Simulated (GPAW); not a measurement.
**A GW run on BaTiO3 (P4mm) in GPAW, with inputs changed**

Aim: change inputs of a GW run on BaTiO3 (P4mm) and see what moves.

Calculated with GPAW 26.7.0; PBE and many-body steps on it, plane waves.

The database entry behind the starting cell differs from later determinations by our own check (c/a about 0.6 % short), so it need not match the best structure at ambient conditions.

### 1. The structure

The structure is tetragonal, space group P4mm (No. 99). Conventional cell: a = 4.000 Å, b = 4.000 Å, c = 4.018 Å, α = 90.00°, β = 90.00°, γ = 90.00°. Ba has 12 O at 2.79 to 2.88 Å nearest. Nearest to Ti lie 6 O at 1.89 to 2.13 Å. Nearest to O lie 2 Ti at 1.89 to 2.13 Å and 4 Ba at 2.83 Å. O has 2 Ti at 2.00 Å and 4 Ba at 2.79 to 2.88 Å nearest. Farther neighbours and most contacts between anions are not listed.

As a file:

```xyz
5
Lattice="3.9998 0.0000 0.0000 0.0000 3.9998 0.0000 0.0000 0.0000 4.0180" Properties=species:S:1:pos:R:3 pbc="T T T"
Ba    0.0000    0.0000    0.0000
Ti    1.9999    1.9999    1.9688
O     1.9999    1.9999    0.0763
O     1.9999    0.0000    2.0773
O     0.0000    1.9999    2.0773
```

The cell and positions come from the Crystallography Open Database and are kept as given unless a step says otherwise. Spin-orbit coupling is left out unless a step names it.

### 2. Base

This step: GPAW 26.7.0; G0W0 on PBE, plane waves, PAW.

G0W0 replaces the xc potential by the self-energy, built once from these orbitals. Only a window of levels is corrected, while the sums run over the empty bands that the input names.

Input file run.py:

```python
import json
import numpy as np
from gpaw.mpi import world
from gpaw.response.g0w0 import G0W0

gw = G0W0('full.gpw',
    filename='gw',
    kpts=[0, 17],
    bands=(18, 22),
    ecut=90,
    nbands=124,
    integrate_gamma='WS',
    ppa=True)
gw.calculate()
res = {mode: {k: v for k, v in r.items() if k != 'sigma_eskwn'}
       for mode, r in gw.all_results.items()}

if world.rank == 0:
    with open('result.json', 'w') as f:
        json.dump(res, f, default=lambda x: x.tolist())
```

Run with:

```bash
> mpirun -n 4 gpaw python run.py
```

Numbers of over 12 decimals in the logs are rounded to 6 here.

Output:

```text
Using integrator: PointIntegrator
FrequencyGridDescriptor(from 0.000+0.000j to 0.000+27.211j eV, 2 points)
Nonperiodic BCs:  [False False False]
Using integrator: PointIntegrator
FrequencyGridDescriptor(from 0.000+0.000j to 0.000+27.211j eV, 2 points)
Nonperiodic BCs:  [False False False]
  ___  _ _ _
 |   || | | |
 | | || | | |
 |__ ||_____|
 |___|

BZ k-points: Symmetries present (total): 8

  [... matrices ...]
64 k-points: 4 x 4 x 4 Monkhorst-Pack grid + [1/8,1/8,1/8]
18 k-points in the irreducible part of the Brillouin zone
       k-points in crystal coordinates                weights
   0:     0.00000000    0.00000000    0.00000000          1/64
   1:     0.00000000    0.00000000    0.25000000          2/64
   2:     0.00000000    0.00000000    0.50000000          1/64
   3:     0.25000000    0.00000000    0.00000000          4/64
   4:     0.25000000    0.00000000    0.25000000          8/64
   5:     0.25000000    0.00000000    0.50000000          4/64
   6:     0.25000000    0.25000000    0.00000000          4/64
   7:     0.25000000    0.25000000    0.25000000          8/64
   8:     0.25000000    0.25000000    0.50000000          4/64
   9:     0.50000000    0.00000000    0.00000000          2/64
          ...
  17:     0.50000000    0.50000000    0.50000000          1/64

Distributing spins, k-points and bands (1 x 2 x 4) over 4 processes
Number of blocks: 1

Quasi particle states:
k-points (IBZ indices): [0, 17]
Band range: (18, 22)
  [... matrices ...]
Computational parameters:
Plane wave cut-off: 90 eV
Number of bands: 124
Coulomb cutoff: None
Broadening: 0.1 eV

fxc modes: GW
Kernel: RPA
Using Godby-Needs plasmon-pole approximation:
  Fitting energy: i*E0, E0 = 1.000 Hartree
Summing all q:

Calculating screened Coulomb potential
No Coulomb truncation
FrequencyGridDescriptor(from 0.000+0.000j to 0.000+27.211j eV, 2 points)
Removing empty qpoint cache files...

Calculating chi0 body with:
    Ground state adapter containing:
    Number of spins: 1
    Number of kpoints: 64
    Number of irreducible kpoints: 18
    Number of completely occupied states: 20
    Number of partially occupied states: 20
    Occupied states memory: 4.21875 M / cpu

    Linear response parametrization:
    q_c: [0.0, 0.0, 0.0]
    Number of frequency points: 2
    Planewave cutoff: 90.0
    Number of bands: 124
    Number of planewaves: 123
    Broadening (eta): 1e-06
    comm.size: 4
    kncomm.size: 4
    blockcomm.size: 1

    Memory estimate of potentially large arrays:
        chi0_wGG: 0.461700 M / cpu
Integrating chi0 body.

Symmetries of q_c:
    Direct symmetries (Uq -> q): 8
    Indirect symmetries (TUq -> q): 8
In total 16 allowed symmetries.

  [... matrices ...]
18 groups of equivalent kpoints. 71.875% reduction.

Integral kind: response function
Integrating chi0 head and wings.

Symmetries of q_c:
    Direct symmetries (Uq -> q): 8
    Indirect symmetries (TUq -> q): 8
In total 16 allowed symmetries.

  [... matrices ...]
18 groups of equivalent kpoints. 71.875% reduction.

Integral kind: response function wings

Calculating chi0 body with:
    Ground state adapter containing:
    Number of spins: 1
    Number of kpoints: 64
    Number of irreducible kpoints: 18
    Number of completely occupied states: 20
    Number of partially occupied states: 20
    Occupied states memory: 4.21875 M / cpu

    Linear response parametrization:
[... the further q-points ...]

Results:
f:      Occupation numbers
eps:     KS-eigenvalues [eV]
vxc:     KS vxc [eV]
exx:     Exact exchange [eV]
sigma:   Self-energies [eV]
dsigma:  Self-energy derivatives
Z:       Renormalization factors
qp:      QP-energies [eV]

k-point 0 (0): (0.000, 0.000, 0.000)                GW
band       f     eps     vxc     exx   sigma  dsigma       Z      qp
                                                                   GW
  18   1.000   7.398 -21.144 -25.630   4.465  -0.303   0.767   7.382
  19   1.000   7.398 -21.144 -25.629   4.465  -0.303   0.767   7.383
  20   0.000   9.489 -20.207 -12.591  -5.517  -0.294   0.773  11.111
  21   0.000   9.702 -20.398 -13.096  -5.206  -0.296   0.771  11.319

k-point 1 (17): (0.500, 0.500, 0.500)                GW
band       f     eps     vxc     exx   sigma  dsigma       Z      qp
                                                                   GW
  18   1.000   7.592 -20.810 -25.858   4.964  -0.315   0.760   7.528
  19   1.000   7.676 -20.833 -25.895   4.997  -0.315   0.760   7.627
  20   0.000  11.873 -23.713 -14.744  -6.312  -0.370   0.730  13.814
  21   0.000  11.873 -23.713 -14.744  -6.312  -0.370   0.730  13.814
```

The job ended after 3.1 min (4 MPI ranks of Intel Xeon Platinum 8259CL at 2.50GHz (Skylake/Cascade Lake), shared host; peak memory 2.2 GiB; 12 min of CPU time).

Numbers from this step:

| Quantity | Value |
| --- | --- |
| G0W0 gap on the points computed | 3.485 eV |
| least direct G0W0 gap on the computed points | 3.728 eV |
| Z at the valence top | 0.7602 |
| Z at the conduction bottom | 0.7725 |
| starting gap on the mesh | 1.813 eV |
| k of the valence top | 0.5, 0.5, 0.5 |
| k of the conduction bottom | 0, 0, 0 |

The gap on the mesh goes from 1.81 eV to 3.48 eV, a correction of +1.67 eV.

### 3. Point off the mesh

run.py: that of step 2 with these lines changed.

```diff
@@ -7,6 +7,6 @@
     filename='gw',
-    kpts=[0, 17],
+    kpts=[[0.137, 0.291, 0]],
     bands=(18, 22),
-    ecut=90,
-    nbands=124,
+    ecut=120,
+    nbands=191,
     integrate_gamma='WS',
```

Run with:

```bash
> mpirun -n 4 gpaw python run.py
```

Output:

```text

--- the script ended with ---
ValueError: Could not find k-point: [0.137, 0.291, 0]
```

The job ended after 14 s (4 MPI ranks; peak memory 0.66 GiB).

The run stopped with an error after 14 s.

The program's words: ValueError: Could not find k-point: [0.137, 0.291, 0]

The fault put into this input: point off the mesh.

### 4. Side by side

Times are wall times on 4 MPI ranks of Intel Xeon Platinum 8259CL at 2.50GHz (Skylake/Cascade Lake), shared host. The host was busy with other work, so they are no guide to cost.

```tsv
run	mesh	bands	screening cutoff (eV)	DFT gap (eV)	gap on the mesh (eV)	direct (eV)	time
base	4×4×4	124	90	1.813	3.485	3.728	3.1 min
```

### 5. Results

- base: 3.485 eV
- known limits: not at the basis limit; no spin-orbit coupling; coarse k mesh

What this shows: Bands and cutoff are finite, so the gap is not at the basis limit. The miss can reach some tenths of an eV and take either sign; the mesh is an error of its own. These stock PAW sets were not made for GW. In the G0W0 run levels were corrected at 2 k points alone, so a gap called «on the mesh» is the least over those, and an edge elsewhere would be missed. The 4×4×4 mesh is coarse for this cell, which bears on the long-range parts of exchange and screening. The many-body steps are scalar-relativistic: spin-orbit coupling is not in them.

[Paths, hosts, dates, memory and timing lines, banners, echoed tables and standing remarks are left out of the program output.]

[Logs are printed without paths, hosts, clocks, repeated set-up lines and the standing remarks that a program may print on its own settings, such as how far it seeks lower states.]

[Runs of the session that timed out or met a known fault of the program may be left out.]

[Hosts, paths, dates, database ids (printed as entryN), source tags and the programs' standing remarks are cut or masked in the printed files.]
